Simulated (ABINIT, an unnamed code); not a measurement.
# How the form of the self-energy moves the gap of GeS (Pnma), part 2 of 2

How much does the gap of GeS (Pnma) depend on the approximation to the self-energy?

ABINIT 10.8.3; PBE and many-body steps on it, plane waves. Known limits of the many-body steps: not at the basis limit; no spin-orbit coupling; coarse k mesh.

So far. Step 4 (G0W0, Godby-Needs plasmon pole): The gap on the mesh goes from 1.13 eV to 1.69 eV, a correction of +0.56 eV. Step 5 (G0W0, Hybertsen-Louie plasmon pole): Against G0W0 in ABINIT (1×4×4 mesh, 193 bands, screening to 141.5 eV, Godby-Needs plasmon pole), the gap moves by −0.019 eV.

### 6. G0W0, von der Linden-Horsch plasmon pole

Level of this step: G0W0 on PBE, plane waves, norm-conserving pseudopotentials (ABINIT).

File run.abi:

```
acell 3*1.0 Angstrom
rprim 
  10.481000000000 0.000000000000 0.000000000000
  0.000000000000 3.646000000000 0.000000000000
  0.000000000000 0.000000000000 4.299000000000
ntypat 2
znucl 32 16
natom 8
typat 1 1 1 1 2 2 2 2
xred 
  0.122100000000 0.250000000000 0.127700000000
  0.377900000000 0.750000000000 0.627700000000
  0.622100000000 0.250000000000 0.372300000000
  0.877900000000 0.750000000000 0.872300000000
  0.849500000000 0.250000000000 0.502300000000
  0.650500000000 0.750000000000 0.002300000000
  0.349500000000 0.250000000000 0.997700000000
  0.150500000000 0.750000000000 0.497700000000
pp_dirpath "pseudos"
pseudos "Ge.upf, S.upf"
ecut 56
ngkpt 1 4 4
nshiftk 1
shiftk 0 0 0
kptopt 1
chksymbreak 0
istwfk *1
occopt 1
irdwfk 1
optdriver 4
nband 193
gwcalctyp 0
ecutsigx 56
symsigma 1
nkptgw 1
kptgw 
  0.0000000000 0.0000000000 0.0000000000
bdgw 
  55 58
ecuteps 5.2
irdscr 1
ppmodel 3
indata_prefix "in"
outdata_prefix "out"
tmpdata_prefix "tmp"
```

Started as:

```console
$ OMP_NUM_THREADS=1 mpirun -n 16 abinit run.abi > log
```

Numbers of over 12 decimals in the logs are rounded to 6 here.

Log:

```text
.Version 10.8.3 of ABINIT. v10.8.2 released Aug 2026.

 Symmetries : space group Pn m a (# 62); Bravais oP (primitive ortho.)
[... echo of the input left out ...]
== DATASET  1 ==================================================================
-   mpi_nproc: 16, omp_nthreads: 1 (-1 if OMP is not activated)

--- !DatasetInfo
iteration_state: {dtset: 1, }
dimensions: {natom: 8, nkpt: 9, mband: 193, nsppol: 1, nspinor: 1, nspden: 1, mpw: 22228, }
cutoff_energies: {ecut:  56.0, pawecutdg:  -1.0, }
[...]
56   5.423 -13.494 -15.302   1.246   0.854  -0.171 -13.974  -0.480   4.943
       57   6.554 -11.378  -7.293  -3.965   0.870  -0.149 -11.274   0.104   6.658
       58   8.008 -11.105  -6.965  -4.016   0.870  -0.149 -10.997   0.108   8.116

== END DATASET(S) ==============================================================
================================================================================

 -outvars: echo values of variables after computation  --------
           etotal      0.0000000000E+00
            nband         193
             nkpt           9
          spgroup          62
 [... the other variables as echoed above ...]

 Calculation completed.
```

Numbers from this step:

| Property | Result |
| --- | --- |
| G0W0 gap on the points computed | 1.715 eV |
| starting gap on the mesh | 1.131 eV |
| k of the valence top | 0, 0, 0 |
| k of the conduction bottom | 0, 0, 0 |
| least direct G0W0 gap on the computed points | 1.715 eV |

Against G0W0 in ABINIT (1×4×4 mesh, 193 bands, screening to 141.5 eV, Godby-Needs plasmon pole), the gap moves by +0.024 eV.

### 7. One-shot Hartree-Fock

This step: one-shot Hartree-Fock on PBE, plane waves, norm-conserving pseudopotentials.

run.abi, as its differences from that of step 6:

```diff
@@ -30,4 +30,4 @@
 optdriver 4
-nband 193
-gwcalctyp 0
+nband 60
+gwcalctyp 5
 ecutsigx 56
@@ -39,5 +39,4 @@
   55 58
-ecuteps 5.2
-irdscr 1
-ppmodel 3
+ixc_sigma 40
+fftgw 31
 indata_prefix "in"
```

Log:

```text
.Version 10.8.3 of ABINIT. v10.8.2 released Aug 2026.

 Symmetries : space group Pn m a (# 62); Bravais oP (primitive ortho.)
[... echo of the input left out ...]
== DATASET  1 ==================================================================
-   mpi_nproc: 16, omp_nthreads: 1 (-1 if OMP is not activated)

--- !DatasetInfo
iteration_state: {dtset: 1, }
dimensions: {natom: 8, nkpt: 9, mband: 60, nsppol: 1, nspinor: 1, nspden: 1, mpw: 22228, }
cutoff_energies: {ecut:  56.0, pawecutdg:  -1.0, }
[...]
56   5.423 -13.494 -15.302   0.000   1.000   0.000 -15.302  -1.809   3.615
       57   6.554 -11.378  -7.293   0.000   1.000   0.000  -7.293   4.085  10.639
       58   8.008 -11.105  -6.965   0.000   1.000   0.000  -6.965   4.140  12.148

== END DATASET(S) ==============================================================
================================================================================

 -outvars: echo values of variables after computation  --------
           etotal      0.0000000000E+00
            nband          60
             nkpt           9
          spgroup          62
 [... the other variables as echoed above ...]

 Calculation completed.
```

Numbers from this step:

| Quantity | Value |
| --- | --- |
| quasiparticle gap on the points computed | 7.024 eV |
| starting gap on the mesh | 1.131 eV |
| k of the valence top | 0, 0, 0 |
| k of the conduction bottom | 0, 0, 0 |
| least direct quasiparticle gap on the computed points | 7.024 eV |

Against G0W0 in ABINIT (1×4×4 mesh, 193 bands, screening to 141.5 eV, Godby-Needs plasmon pole), the gap moves by +5.333 eV.

### 8. Side by side

| run | mesh | bands | screening cutoff (eV) | DFT gap (eV) | gap on the mesh (eV) | direct (eV) | ε∞ used |
| --- | --- | --- | --- | --- | --- | --- | --- |
| G0W0, Godby-Needs plasmon pole | 1×4×4 | 193 | 141.5 | 1.131 | 1.691 | 1.691 | 11.82 |
| G0W0, Hybertsen-Louie plasmon pole | 1×4×4 | 193 | 141.5 | 1.131 | 1.672 | 1.672 | 11.82 |
| G0W0, von der Linden-Horsch plasmon pole | 1×4×4 | 193 | 141.5 | 1.131 | 1.715 | 1.715 | 11.82 |
| one-shot Hartree-Fock | 1×4×4 | - | - | 1.131 | 7.024 | 7.024 | - |

### 9. Summary of results

| Property | Result |
| --- | --- |
| G0W0, Godby-Needs plasmon pole | 1.691 eV |
| G0W0, Hybertsen-Louie plasmon pole | 1.672 eV |
| G0W0, von der Linden-Horsch plasmon pole | 1.715 eV |
| one-shot Hartree-Fock | 7.024 eV |
| known limits | not at the basis limit; no spin-orbit coupling; coarse k mesh |

In words: G0W0, Hybertsen-Louie plasmon pole: −0.019 eV against G0W0, Godby-Needs plasmon pole. G0W0, von der Linden-Horsch plasmon pole: +0.024 eV against G0W0, Godby-Needs plasmon pole. One-shot Hartree-Fock: +5.333 eV against G0W0, Godby-Needs plasmon pole. Bare exchange alone opens the gap to 7.02 eV; against G0W0, correlation takes back 5.33 eV. Against experiment, by G0W0, Godby-Needs plasmon pole: the direct gap of 1.69 eV lies −0.09 eV from the measured 1.78 eV (exciton, 5 K, 2021); the direct gap of 1.69 eV lies −0.09 eV from the measured 1.778 eV (exciton, 0 K, encapsulated, 2023). An exciton line or allowed optical edge lies below the quasiparticle gap by the binding energy; a forbidden edge can push the onset above it. These are gaps on the mesh, at modest bands and cutoff. The calculation has static nuclei and no excitons; a measured gap holds zero-point and thermal motion, which mostly lowers it. Bands and cutoff are finite, so the gap is not at the basis limit. The miss can reach some tenths of an eV and take either sign; the mesh is an error of its own. In the G0W0 runs levels were corrected at 1 k point alone, so a gap called «on the mesh» is the least over those, and an edge elsewhere would be missed. The 1×4×4 mesh is coarse for this cell, which bears on the long-range parts of exchange and screening. The many-body steps are scalar-relativistic: spin-orbit coupling is not in them.

[Paths, hosts, dates, memory and timing lines, banners, echoed tables and standing remarks are left out of the program output.]

[Logs are printed without paths, hosts, clocks, repeated set-up lines and the standing remarks that a program may print on its own settings, such as how far it seeks lower states.]

[Runs of the session that timed out or met a known fault of the program may be left out.]

[Hosts, paths, dates, database ids (printed as entryN), source tags and the programs' standing remarks are cut or masked in the printed files.]

[G0W0 gaps are taken among the corrected bands and points alone; a level outside them can change the order at an edge.]

[Where the unnamed code stands beside ABINIT at settings called matched, ABINIT's density can come from a denser mesh and the files from another edition; pairs whose starting gaps differed by over 0.03 eV were left out, so agreement reads better than it is.]
